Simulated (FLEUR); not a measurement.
# GdTe: one coupling from two orders, and a test

Can a spin model with one coupling foretell the energy of a further order of GdTe?

Program: FLEUR MaX-R8.1. Level of theory: PBE with U = 6.7 eV, J = 0.7 eV on Gd f; all-electron FLAPW, Dirac cores, scalar-relativistic bands. Results are calculated unless marked as measured.

**1. The starting structure**

Symmetry: Fm-3m, No. 225, cubic system. The conventional cell has a = 6.226 Å, b = 6.226 Å, c = 6.226 Å, α = 90.00°, β = 90.00°, γ = 90.00°. Nearest to Gd lie 6 Te at 3.11 Å. Nearest to Te lie 6 Gd at 3.11 Å. Farther neighbours and most contacts between anions are not listed.

The cell comes from a database of computed structures and need not be the stable phase.

**2. The parallel order**

All energies count from this run. The U counters the self-interaction that shrinks the moments of a localised shell.

The file n_mmp_mat seeds the f occupations with whole cubic orbitals by Hund's first rule, so that the U acts from the first pass. inpgen writes inp.xml from crystal.txt; cutoffs, mixing, functional, smearing and local orbitals are then set in the file. The k list default-1 (kpts.xml, not shown) is a Γ-centred 6×6×6 mesh; where the ranks do not divide the number of points, some are split in two of half the weight.

Contents of inp.xml:

```
<?xml version="1.0" encoding="UTF-8" standalone="no"?>
<fleurInput fleurInputVersion="0.39">
   <comment>
      GdTe
   </comment>
   <calculationSetup>
      <cutoffs Kmax="3.6" Gmax="12.6" GmaxXC="12.6" numbands="0"/>
      <scfLoop itmax="130" minDistance="0.0001" maxIterBroyd="15" imix="Anderson" alpha="0.05" precondParam="0.7" spinf="2.0" sdNocoIR="T"/>
      <coreElectrons ctail="T" frcor="F" kcrel="0" coretail_lmax="0"/>
      <xcFunctional name="pbe" relativisticCorrections="F"/>
      <magnetism jspins="2"/>
      <soc l_soc="F" theta="0.0" phi="0.0" spav="F"/>
      <expertModes spex="0" secvar="F"/>
      <geometryOptimization l_f="F" forcealpha="1.0" forcemix="BFGS" epsdisp="0.00001" epsforce="0.00001"/>
      <ldaU l_linMix="F" mixParam="0.05" spinf="1.0"/>
   </calculationSetup>
   <cell>
      <bzIntegration valenceElectrons="34.0" mode="hist" fermiSmearingEnergy="0.00110248">
         <kPointListSelection listName="default-1"/>
         <xi:include xmlns:xi="http://www.w3.org/2001/XInclude" href="kpts.xml"> </xi:include>
      </bzIntegration>
      <xi:include xmlns:xi="http://www.w3.org/2001/XInclude" href="sym.xml"> </xi:include>
      <bulkLattice scale="1.0">
         <bravaisMatrix>
            <row-1>    0.0000000000000000     5.8825827481224611     5.8825827481224611</row-1>
            <row-2>    5.8825827481224611     0.0000000000000000     5.8825827481224611</row-2>
            <row-3>    5.8825827481224611     5.8825827481224611     0.0000000000000000</row-3>
         </bravaisMatrix>
      </bulkLattice>
   </cell>
   <atomSpecies>
      <species name="Gadolinium7.000" element="Gd" atomicNumber="64">
         <mtSphere radius="2.8" gridPoints="925" logIncrement="0.014"/>
         <atomicCutoffs lmax="10" lnonsphr="8"/>
         <electronConfig flipSpins="F">
            <coreConfig>(1s1/2) (2s1/2) (2p1/2) (2p3/2) (3s1/2) (3p1/2) (3p3/2) (4s1/2) (3d3/2) (3d5/2) (4p1/2) (4p3/2) (4d3/2) (4d5/2)</coreConfig>
            <valenceConfig>(5s1/2) (5p1/2) (5p3/2) (6s1/2) (4f5/2) (4f7/2) (5d3/2) (5d5/2)</valenceConfig>
            <stateOccupation state="(4f5/2)" spinUp="2.5" spinDown="0.5"/>
            <stateOccupation state="(4f7/2)" spinUp="4.0" spinDown="0.0"/>
            <stateOccupation state="(5d3/2)" spinUp="0.4" spinDown="0.0"/>
            <stateOccupation state="(5d5/2)" spinUp="0.6" spinDown="0.0"/>
         </electronConfig>
         <energyParameters s="6" p="6" d="5" f="4"/>
         <ldaU l="3" U="6.7" J="0.7" l_amf="F"/>
         <lo type="SCLO" l="0" n="5" eDeriv="0"/>
         <lo type="SCLO" l="1" n="5" eDeriv="0"/>
      </species>
      <species name="Tellurium (Te)" element="Te" atomicNumber="52">
         <mtSphere radius="2.8" gridPoints="925" logIncrement="0.014"/>
         <atomicCutoffs lmax="10" lnonsphr="8"/>
         <electronConfig flipSpins="F">
            <coreConfig>(1s1/2) (2s1/2) (2p1/2) (2p3/2) (3s1/2) (3p1/2) (3p3/2) (4s1/2) (3d3/2) (3d5/2) (4p1/2) (4p3/2)</coreConfig>
            <valenceConfig>(5s1/2) (4d3/2) (4d5/2) (5p1/2) (5p3/2)</valenceConfig>
            <stateOccupation state="(5p1/2)" spinUp="0.666667" spinDown="0.666667"/>
            <stateOccupation state="(5p3/2)" spinUp="1.333333" spinDown="1.333333"/>
         </electronConfig>
         <energyParameters s="5" p="5" d="5" f="4"/>
         <lo type="SCLO" l="2" n="4" eDeriv="0"/>
      </species>
   </atomSpecies>
   <atomGroups>
      <atomGroup species="Gadolinium7.000">
         <relPos label="                   1">.0000000000 .0000000000 .0000000000</relPos>
         <force calculate="T" relaxXYZ="TTT"/>
      </atomGroup>
      <atomGroup species="Tellurium (Te)">
         <relPos label="                   2">1.000/2.000 1.000/2.000 1.000/2.000</relPos>
         <force calculate="T" relaxXYZ="TTT"/>
      </atomGroup>
   </atomGroups>
   <output dos="F" band="F" slice="F">
      <bandDOS minEnergy="-.5*Htr" maxEnergy="0.5*Htr" sigma="0.015" storeEVData="T"/>
      <plotting iplot="0" polar="F">
         <plot TwoD="T" vec1="  1.0  0.0  0.0" vec2="  0.0  1.0  0.0" vec3="  0.0  0.0  1.0" zero="  0.0  0.0  0.0" file="plot"/>
      </plotting>
      <moessbauerParams electricFieldGradient="F" isomerShift="F" coreHyperfine="F" valenceHyperfine="F"/>
   </output>
</fleurInput>
```

Contents of crystal.txt:

```
GdTe
&input film=F cartesian=F /
0.00000000000  3.11292873160  3.11292873160
3.11292873160  0.00000000000  3.11292873160
3.11292873160  3.11292873160  0.00000000000
1.8897261246
1.0 1.0 1.0

2
64 0.00000000000  0.00000000000  0.00000000000 : 7.000
52 0.50000000000  0.50000000000  0.50000000000

&kpt div1=6 div2=6 div3=6 gamma=T /
```

On the command line:

```
$ OMP_NUM_THREADS=1 inpgen -f crystal.txt > inpgen.log  # inp.xml is then edited as shown
$ OMP_NUM_THREADS=1 mpirun -n 4 fleur_MPI > fleur.log
```

The log of the run:

```text
Welcome to FLEUR        (www.flapw.de)
      MaX-Release 8.1          (www.max-centre.eu)

 ========== k-point set info ==========
 Selected k-point list: default-1
 k-point list type: mesh
 6 x 6 x 6
 Number of k points: 16

 [... set-up left out ...]
 Iteration:     1   Distance:      20.41657554 me/bohr^3
 Iteration:     2   Distance:      19.47812108 me/bohr^3
 Iteration:     3   Distance:       2.11135594 me/bohr^3
 Iteration:     4   Distance:       0.49565211 me/bohr^3
 Iteration:     5   Distance:       0.37558523 me/bohr^3
[...]
[... left out ...]
            <freeEnergy value="-18077.5605847870"/>
            <extrapolationTo0K value="-18077.5605236237"/>
         </totalEnergy>
         [... left out ...]
         <ldaUDensityMatrixConvergence>
            <distance spin="1" distance="0.000000"/>
            <distance spin="2" distance="0.000000"/>
         </ldaUDensityMatrixConvergence>
         <densityConvergence units="me/bohr^3">
            <chargeDensity spin="1" distance="0.0000473689"/>
            <chargeDensity spin="2" distance="0.0000341853"/>
            <overallChargeDensity distance="0.0000343640"/>
            <spinDensity distance="0.0000751266"/>
         </densityConvergence>
      </iteration>
```

Elapsed: 11 s, on 4 MPI ranks of Intel Xeon 6975P-C (Granite Rapids), shared host; peak memory 0.28 GiB.

Spin moment in the muffin-tin sphere by atom:

| atom | spin moment in the muffin-tin sphere (μB) |
| --- | --- |
| Gd1 | 7.18 |
| Te2 | -0.04 |

This step gave:

- free energy: -491915.4835 eV
- program's band gap on this mesh (in a metal only a level spacing): 0.02240 eV
- magnetization: 7.294 μB
- final state: ferromagnetic

After 14 cycles the largest moment stands at 7.18 μB.

**3. The orders used for the fit**

The other orders were run with the same settings, on meshes that hold the same points. Free energies are divided by the number of Gd atoms; q is in fractions of the reciprocal vectors of the first run's cell.

| order | atoms | mesh | free energy (eV) | eV per Gd | largest moment (μB) |
| --- | --- | --- | --- | --- | --- |
| F + | 2 | 6×6×6 | -491915.4835 | -491915.4835 | 7.18 |
| AF q=(0,0,1/2) +- | 4 | 6×6×3 | -983831.0254 | -491915.5127 | 7.24 |

**4. Counting neighbours**

With E = −Σ J e_i·e_j over ordered pairs of unit vectors, turning a neighbour from parallel to opposed costs 2J a Gd atom. So an order lies 2 Σ n J over the parallel one, n being the opposed neighbours in each shell.

| shell | distance (Å) | neighbours | opposed in AF q=(0,0,1/2) +- | opposed in AF q=(0,1/2,1/2) +- |
| --- | --- | --- | --- | --- |
| J1 | 4.40 | 12 | 6 | 8 |
| J2 | 6.23 | 6 | 6 | 0 |

Only J1 is kept.

**5. Solving**

```
2 × 6 × J1 = -29.3 meV    (AF q=(0,0,1/2) +-)
J1 = -2.44 meV
```

**6. The test**

The couplings now give the orders that were left out:

```
2 × 8 × (-2.44) = -39.0 meV    (AF q=(0,1/2,1/2) +-)
```

The runs themselves:

| order | atoms | mesh | free energy (eV) | eV per Gd | largest moment (μB) | over the parallel order (meV) | foretold (meV) |
| --- | --- | --- | --- | --- | --- | --- | --- |
| AF q=(0,1/2,1/2) +- | 4 | 6×3×6 | -983830.9714 | -491915.4857 | 7.15 | -2.2 | -39.0 |

**7. One more shell**

One try is to add the next shell, though changing moments can also cause the miss. Both differences then fix both couplings, and no order is left for a test.

```
2 × 6 × J1 + 2 × 6 × J2 = -29.3 meV    (AF q=(0,0,1/2) +-)
2 × 8 × J1 = -2.2 meV    (AF q=(0,1/2,1/2) +-)
J1 = -0.14 meV
J2 = -2.30 meV
```

**8. Mean-field temperature**

```
gain of AF q=(0,0,1/2) +- over disorder = (12 − 2 × 6) × (-0.14) + (6 − 2 × 6) × (-2.30) = 13.8 meV
T = 2 × 13.8 / (3 × 0.08617) = 107 K
```

**9. Outcome**

```json
{"effective coupling of the reversed pairs, counted on J1 (Gd–Gd at 4.40 Å)": "-2.44 meV", "largest miss on the orders left out": "37 meV", "J1 with two shells": "-0.14 meV", "J2 with two shells": "-2.3 meV", "mean-field ordering temperature": "107 K"}
```

In words: The model misses the order left out by 37 meV, 126 % of the largest distance from the parallel order, so it fails: these couplings alone don't describe the crystal. With the next shell added the couplings are J1 = -0.14 and J2 = -2.30 meV, untested. The largest moments of the orders differ by 1.1 % of the greatest. One difference fixes one number: it sums all reversed shells and need not be the coupling of the nearest one, even in sign. Mean field overstates the temperature of the model, and classical spins understate it for small quantum spins, by up to the factor (S+1)/S. The f shell is half filled, so the spin-only picture is fair.

[Logs and program files are shortened in this print: banners, set-up blocks, solver, clock and traceback lines can be left out without a mark of their own.]

[Logs are printed without paths, hosts, clocks, repeated set-up lines and the standing remarks that a program may print on its own settings, such as how far it seeks lower states.]

[Hosts, paths, dates, database ids (printed as entryN), source tags and the programs' standing remarks are cut or masked in the printed files.]

[Where a cell is said to come from a database of computed structures, the database is the Materials Project.]
